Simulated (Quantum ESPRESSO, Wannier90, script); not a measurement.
# TB2J couplings of Co against self-consistent energies, part 2 of 2

How well do couplings taken about one state of Co predict the energy of another order?

Quantum ESPRESSO, Wannier90 and TB2J; PBE, plane waves, collinear spins.

So far. Step 2 (Self-consistent run): The run ends ferromagnetic, in the typed pattern.

### 8. Order with parallel moments ++

Level of this step: PBE plane-wave DFT, collinear spins, PseudoDojo norm-conserving scalar-relativistic potentials (Quantum ESPRESSO).

Each order is converged on its own, with no rigid moments, to test what the couplings predict.

Input file order.in:

```
&control
  calculation = 'scf', prefix = 'w', outdir = './tmp', pseudo_dir = './pseudo'
/
&system
  ibrav = 0, nat = 2, ntyp = 1
  ecutwfc = 82
  occupations = 'smearing', smearing = 'fd', degauss = 0.003675
  nspin = 2
  starting_magnetization(1) = 0.176
/
&electrons
  conv_thr = 1e-07, mixing_beta = 0.25, mixing_mode = 'local-TF', electron_maxstep = 100
/
CELL_PARAMETERS angstrom
 2.50740000 0.00000000 0.00000000
 -1.25370000 2.17147210 0.00000000
 0.00000000 0.00000000 4.06990000
ATOMIC_SPECIES
 Co 1.0 Co.upf
ATOMIC_POSITIONS crystal
 Co 0.33333333 0.66666667 0.25000000
 Co 0.66666667 0.33333333 0.75000000
K_POINTS automatic
 14 14 8 0 0 0
```

Launch:

```
> OMP_NUM_THREADS=1 mpirun -n 4 pw.x -nk 4 -in order.in > order.out
```

Output:

```text
[excerpt: banner, timings and solver notes left out]
[banner, memory and clock lines left out]
     bravais-lattice index     =            0
     lattice parameter (alat)  =       4.7383  a.u.
     unit-cell volume          =     149.5403 (a.u.)^3
     number of atoms/cell      =            2
     number of atomic types    =            1
     number of electrons       =        34.00
[...]
xc contribution           =    -112.12213666 Ry
     ewald contribution        =    -396.25135990 Ry
     total magnetization       =     3.30 Bohr mag/cell
     absolute magnetization    =     3.67 Bohr mag/cell
     convergence has been achieved in   8 iterations
     XML data file, charge density, pseudopotentials, collected wavefunctions
                                        0.00s GPU  (    1521 calls)
                                        0.00s GPU  (    1521 calls)
[key lines of the parts left out:]
!    total energy              =    -612.14353808 Ry
the Fermi energy is    18.7280 ev
```

Elapsed: 23 s, on 4 MPI ranks of Arm Neoverse V2, shared host; 92 s of CPU time.

The typed signs were kept, and the largest moment is 1.74 μB.

### 9. Order antiferro +−

The next order is run with the same settings on a mesh of roughly like spacing.

order.in: that of step 8 with these lines changed.

```diff
@@ -4,3 +4,3 @@
 &system
-  ibrav = 0, nat = 2, ntyp = 1
+  ibrav = 0, nat = 2, ntyp = 2
   ecutwfc = 82
@@ -9,2 +9,3 @@
   starting_magnetization(1) = 0.176
+  starting_magnetization(2) = -0.176
 /
@@ -18,6 +19,7 @@
 ATOMIC_SPECIES
- Co 1.0 Co.upf
+ Co1 1.0 Co.upf
+ Co2 1.0 Co.upf
 ATOMIC_POSITIONS crystal
- Co 0.33333333 0.66666667 0.25000000
- Co 0.66666667 0.33333333 0.75000000
+ Co1 0.33333333 0.66666667 0.25000000
+ Co2 0.66666667 0.33333333 0.75000000
 K_POINTS automatic
```

Output:

```text
[excerpt: banner, timings and solver notes left out]
[banner, memory and clock lines left out]
     bravais-lattice index     =            0
     lattice parameter (alat)  =       4.7383  a.u.
     unit-cell volume          =     149.5403 (a.u.)^3
     number of atoms/cell      =            2
     number of atomic types    =            2
     number of electrons       =        34.00
[...]
xc contribution           =    -112.02571152 Ry
     ewald contribution        =    -396.25135990 Ry
     total magnetization       =     0.00 Bohr mag/cell
     absolute magnetization    =     2.37 Bohr mag/cell
     convergence has been achieved in  15 iterations
     XML data file, charge density, pseudopotentials, collected wavefunctions
                                        0.00s GPU  (    2837 calls)
                                        0.00s GPU  (    2837 calls)
[key lines of the parts left out:]
!    total energy              =    -612.10703087 Ry
the Fermi energy is    18.7400 ev
```

It took 41 s on 4 MPI ranks.

The typed signs were kept, and the largest moment is 1.15 μB.

### 10. Order antiferro q=(0,0,1/2) +−+−

The next order is run with the same settings on a mesh of roughly like spacing.

order.in: that of step 9 with these lines changed.

```diff
@@ -4,3 +4,3 @@
 &system
-  ibrav = 0, nat = 2, ntyp = 2
+  ibrav = 0, nat = 4, ntyp = 2
   ecutwfc = 82
@@ -17,3 +17,3 @@
  -1.25370000 2.17147210 0.00000000
- 0.00000000 0.00000000 4.06990000
+ 0.00000000 0.00000000 8.13980000
 ATOMIC_SPECIES
@@ -22,5 +22,7 @@
 ATOMIC_POSITIONS crystal
- Co1 0.33333333 0.66666667 0.25000000
- Co2 0.66666667 0.33333333 0.75000000
+ Co1 0.33333333 0.66666667 0.12500000
+ Co2 0.33333333 0.66666667 0.62500000
+ Co1 0.66666667 0.33333333 0.37500000
+ Co2 0.66666667 0.33333333 0.87500000
 K_POINTS automatic
- 14 14 8 0 0 0
+ 14 14 4 0 0 0
```

Output:

```text
[excerpt: banner, timings and solver notes left out]
[banner, memory and clock lines left out]
     bravais-lattice index     =            0
     lattice parameter (alat)  =       4.7383  a.u.
     unit-cell volume          =     299.0806 (a.u.)^3
     number of atoms/cell      =            4
     number of atomic types    =            2
     number of electrons       =        68.00
[...]
xc contribution           =    -224.17451042 Ry
     ewald contribution        =    -792.50271981 Ry
     total magnetization       =     0.00 Bohr mag/cell
     absolute magnetization    =     6.57 Bohr mag/cell
     convergence has been achieved in  19 iterations
     XML data file, charge density, pseudopotentials, collected wavefunctions
                                        0.00s GPU  (    2719 calls)
                                        0.00s GPU  (    2719 calls)
[key lines of the parts left out:]
!    total energy              =   -1224.24967103 Ry
the Fermi energy is    18.7855 ev
```

Run time: 2.8 min. Hardware: 4 MPI ranks; 11 min of CPU time.

The typed signs were kept, and the largest moment is 1.58 μB.

### 11. The test

With E = −Σ J e·e over ordered pairs, the couplings give each order's energy by summing J times the product of the signs. Wavevectors q are fractions of the reciprocal vectors of the primitive cell. Both columns are counted from the first order, in meV a magnetic atom.

```
                     order  largest moment (μB)  self-consistent  from the couplings
                  ferro ++                 1.74              0.0                 0.0
              antiferro +−                 1.15            248.4               176.6
antiferro q=(0,0,1/2) +−+−                 1.58            127.2                93.9
```

### 12. Results

```json
{
 "energy of antiferro +− above the first order": "248.4 meV self-consistent, 176.6 meV from the couplings",
 "energy of antiferro q=(0,0,1/2) +−+− above the first order": "127.2 meV self-consistent, 93.9 meV from the couplings"
}
```

For antiferro +− the couplings predict 176.6 meV and the self-consistent runs give 248.4 meV, a ratio of 0.71. The moment changes from 1.74 to 1.15 μB, so the two orders aren't linked by a rigid rotation alone. For antiferro q=(0,0,1/2) +−+− the couplings predict 93.9 meV and the self-consistent runs give 127.2 meV, a ratio of 0.74. Of the orders run, ferro ++ lies lowest. The couplings were taken on one mesh alone. The couplings reach to 7.9 Å, describe small rotations about one state, and rest on the on-site splitting alone; TB2J also has known faults with misplaced Wannier centres. Other orders than these were not tried.

[Logs and program files are shortened in this print: banners, set-up blocks, solver, clock and traceback lines can be left out without a mark of their own.]

[Logs are printed without paths, hosts, clocks, repeated set-up lines and the standing remarks that a program may print on its own settings, such as how far it seeks lower states.]

[Hosts, paths, dates, database ids (printed as entryN), source tags and the programs' standing remarks are cut or masked in the printed files.]

[Where a cell is said to come from a database of computed structures, the database is the Materials Project.]

[Lattice constants of own cells that a recipe calls measured were typed without a cited source.]

[This study's Quantum ESPRESSO runs used version 7.5.]
